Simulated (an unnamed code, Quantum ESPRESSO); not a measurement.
# KI (Fm-3m): from Born charge to LO-TO splitting

How high does the longitudinal optical mode of KI (Fm-3m) lie, given the transverse one, the Born charge and ε∞?

Method: DFT LDA, scalar-relativistic, plane waves, PseudoDojo norm-conserving pseudopotentials, in Quantum ESPRESSO 8.0 development, patched.

### Step 1. The relaxed structure

It takes space group Fm-3m (No. 225, cubic). The conventional cell has a = 6.817 Å, b = 6.817 Å, c = 6.817 Å, α = 90.00°, β = 90.00°, γ = 90.00°. K has 6 I at 3.41 Å nearest. I has 6 K at 3.41 Å nearest. Farther neighbours and most contacts between anions are not listed.

Coordinates:

```cif
data_structure
_symmetry_space_group_name_H-M 'Fm-3m'
_symmetry_Int_Tables_number 225
_cell_length_a 6.8171
_cell_length_b 6.8171
_cell_length_c 6.8171
_cell_angle_alpha 90.000
_cell_angle_beta 90.000
_cell_angle_gamma 90.000
_cell_volume 316.80
loop_
_atom_site_label
_atom_site_type_symbol
_atom_site_symmetry_multiplicity
_atom_site_Wyckoff_symbol
_atom_site_fract_x
_atom_site_fract_y
_atom_site_fract_z
_atom_site_occupancy
K1 K 4 a 0.00000 0.00000 0.00000 1
I1 I 4 b 0.00000 0.50000 0.00000 1
```

This is the cell after its relaxation at this level of theory, not the database cell from which that began.

### Step 2. What the response run gave

A linear-response run on the relaxed cell, with the response to an electric field; only its zone-centre results are used. Cutoff 72 Ry, k mesh 6×6×6.

Output:

```text
[banners, grids, parts of the stress and lines that vanish by symmetry left out]
Program PHONON v.8.0dev
     Dynamical matrices for q-points given in input
     (   1q-points):
[...]
Exchange-correlation= PW
                           (   1   4   0   0   0   0   0)
[...]
kinetic-energy cut-off    =      72.0000  Ry
     charge density cut-off    =     288.0000  Ry
     convergence threshold     =      1.0E-18
[...]
Exchange-correlation= PW
                           (   1   4   0   0   0   0   0)
[...]
q = (   0.0000000   0.0000000   0.0000000 )
     49 Sym.Ops. (with q -> -q+G )
     G cutoff = 1210.6635  (  44039 G-vectors)     FFT grid: ( 50, 50, 50)
     number of k points=    16
[...]
Mode symmetry, O_h (m-3m)  point group:
[...]
Dielectric constant
[...]
End of electric fields calculation
          Dielectric constant in cartesian axis
          (       3.126664561      -0.000000000      -0.000000000 )
          (      -0.000000000       3.126664561       0.000000000 )
          (      -0.000000000       0.000000000       3.126664561 )
          Effective charges (d Force / dE) in cartesian axis without acoustic sum rule applied (asr)
           atom    1  K     Mean Z*:        1.10630
      Ex  (        1.10630        0.00000        0.00000 )
      Ey  (        0.00000        1.10630       -0.00000 )
      Ez  (        0.00000       -0.00000        1.10630 )
           atom    2  I     Mean Z*:       -1.10741
      Ex  (       -1.10741        0.00000        0.00000 )
      Ey  (        0.00000       -1.10741        0.00000 )
      Ez  (        0.00000       -0.00000       -1.10741 )
          Effective charges Sum: Mean:       -0.00111
[...]
Effective charges (d Force / dE) in cartesian axis with asr applied:
           atom    1  K     Mean Z*:        1.10685
[...]
atom    2  I     Mean Z*:       -1.10685
[...]
Dielectric constant from finite-differences
          (       3.126692963       0.000000000      -0.000000000 )
          (       0.000000000       3.126692963      -0.000000000 )
          (       0.000000000      -0.000000000       3.126692963 )
[...]
(       0.000000000      -0.000000000       0.000000000 )
          (       0.000000000      -0.000000000      -0.000000000 )
          (       0.000000000      -0.000000000       0.000000000 )
          (       0.000000000       0.000000000       0.000000000 )
          (       0.000000000      -0.000000000       0.000000000 )
          (       0.000000000       0.000000000       0.000000000 )
          (       0.000000000      -0.000000000       0.000000000 )
          (      -0.000000000       0.000000000      -0.000000000 )
[...]
(       0.000000000       0.000000000      -0.000000000 )
          (      -0.000000000       0.000000000      -0.000000000 )
          (      -0.000000000      -0.000000000      -0.000000000 )
          (      -0.000000000      -0.000000000       0.000000000 )
          (      -0.000000000       0.000000000      -0.000000000 )
[...]
Representation #   1 modes #   1   2   3
[...]
End of self-consistent calculation
     Convergence has been achieved
     Representation #   2 modes #   4   5   6
[...]
End of self-consistent calculation
     Convergence has been achieved
[...]
Dielectric constant in cartesian axis
          (       3.126664561      -0.000000000      -0.000000000 )
          (      -0.000000000       3.126664561       0.000000000 )
          (      -0.000000000       0.000000000       3.126664561 )
          Effective charges (d Force / dE) in cartesian axis without acoustic sum rule applied (asr)
           atom    1  K     Mean Z*:        1.10630
      Ex  (        1.10630        0.00000        0.00000 )
      Ey  (        0.00000        1.10630       -0.00000 )
      Ez  (        0.00000       -0.00000        1.10630 )
           atom    2  I     Mean Z*:       -1.10741
      Ex  (       -1.10741        0.00000        0.00000 )
      Ey  (        0.00000       -1.10741        0.00000 )
      Ez  (        0.00000       -0.00000       -1.10741 )
          Effective charges Sum: Mean:       -0.00111
[...]
Effective charges (d Force / dE) in cartesian axis with asr applied:
           atom    1  K     Mean Z*:        1.10685
[...]
atom    2  I     Mean Z*:       -1.10685
[...]
q = (    0.000000000   0.000000000   0.000000000 )
[...]
freq (    1) =       0.015815 [THz] =       0.527518 [cm-1]
     freq (    2) =       0.015815 [THz] =       0.527518 [cm-1]
     freq (    3) =       0.015815 [THz] =       0.527518 [cm-1]
     freq (    4) =       3.441254 [THz] =     114.787874 [cm-1]
     freq (    5) =       3.441254 [THz] =     114.787874 [cm-1]
     freq (    6) =       3.441254 [THz] =     114.787874 [cm-1]
[...]
Mode symmetry, O_h (m-3m)  point group:
     freq (   1-   3) =          0.5  [cm-1]   --> T_1u G_15  G_4- I
     freq (   4-   6) =        114.8  [cm-1]   --> T_1u G_15  G_4- I

   JOB DONE.
```

| quantity | value |
| --- | --- |
| cell volume Ω (Å³) | 79.201 |
| mass of K (u) | 39.098 |
| mass of I (u) | 126.904 |
| Born charge of K, raw (e) | 1.106 |
| Born charge of I, raw (e) | -1.107 |
| ε∞ | 3.127 |
| ω(TO) after the sum rule (cm⁻¹) | 114.8 |

### Step 3. The calculation

The charges must sum to zero over the cell; taking off their mean, -0.001 e, leaves Z* = 1.107 e on K. In the polar mode K moves against I, so the reduced mass is μ = 39.10 × 126.90 / 166.00 = 29.890 u.

A longitudinal wave builds up a field that adds to the restoring force: ω(LO)² = ω(TO)² + 4π Z*² / (μ Ω ε∞), in Hartree atomic units. With μ = 54485 electron masses and Ω = 534.47 bohr³ the second term is 1.6908e-07 Ha², or 8144 cm⁻² (1 Ha = 219474.6 cm⁻¹).

So ω(LO) = √(13174 + 8144) = 146.0 cm⁻¹, and by the Lyddane-Sachs-Teller relation ε₀ = ε∞ (ω(LO)/ω(TO))² = 5.06.

### Step 4. Check against the program

The analysis program adds the same non-analytic term to the full matrix, here for q along (1 0 0).

Output:

```text
[banner, memory and clock lines left out]
Program DYNMAT v.8.0dev

     Reading Dynamical Matrix from file g.dyn
     ...Force constants read
     ...epsilon and Z* read
     ...Raman cross sections read

     Polarizability (A^3 units)
     multiply by 0.585176 for Clausius-Mossotti correction (not under assume_isolated = 'mt')
        13.403511   -0.000000   -0.000000
        -0.000000   13.403511    0.000000
        -0.000000    0.000000   13.403511

     IR activities are in (D/A)^2/amu units

# mode   [cm-1]    [THz]      IR
    1     -0.00   -0.0000    0.0000
    2     -0.00   -0.0000    0.0000
    3      0.00    0.0000    0.0000
    4    114.78    3.4412    0.9456
    5    114.78    3.4412    0.9456
    6    146.01    4.3774    0.9456
```

ε₀ comes from the program's run without a direction of q.

| quantity | by hand | program |
| --- | --- | --- |
| ω(LO) (cm⁻¹) | 146.0 | 146.0 |
| ε₀ | 5.06 | 5.06 |

### Step 5. What came out

```json
{
  "TO mode": "114.8 cm⁻¹",
  "LO mode": "146.0 cm⁻¹",
  "static dielectric constant": "5.059"
}
```

What this shows: The LO mode of KI (Fm-3m) lies at 146 cm⁻¹, 31 cm⁻¹ above the TO mode; the formula meets the program within 0.1 cm⁻¹, as it must for a cubic crystal with one polar mode. ω(LO)² − ω(TO)² goes with Z*²/ε∞: an error of 5 % in ε∞ would move the LO mode by 1.3 cm⁻¹, and semilocal functionals tend to overestimate ε∞. These are harmonic values at zero temperature, at the volume of this functional, for the structure held cubic; stability elsewhere in the zone is no part of this calculation.

Wall times in the study that this comes from, which may hold more runs than are used here (LDA, KI, 2 atoms, k-mesh 6×6×6, cutoff 72 Ry), on shared hosts:

| program | run | hardware | runs | wall time |
| --- | --- | --- | --- | --- |
| Quantum ESPRESSO's pw.x | SCF | 2 MPI ranks of Intel Xeon Platinum 8375C at 2.90GHz (Ice Lake) | 1 | 8.4 s |
| Quantum ESPRESSO's ph.x | phonons by linear response | 2 MPI ranks of Intel Xeon Platinum 8375C at 2.90GHz (Ice Lake) | 1 | 6.4 min |
| Quantum ESPRESSO's dynmat.x | zone-centre modes, IR and Raman | 1 thread of Intel Xeon Platinum 8375C at 2.90GHz (Ice Lake) | 2 | 0.58 s each |

Each time is that of one step. Some steps read the files of earlier runs, which need not all be listed here.

[Host names and launcher messages were left out of these logs when they were recorded.]

[Logs are printed without paths, hosts, clocks, repeated set-up lines and the standing remarks that a program may print on its own settings, such as how far it seeks lower states.]

[Hosts, paths, dates, database ids (printed as entryN), source tags and the programs' standing remarks are cut or masked in the printed files.]
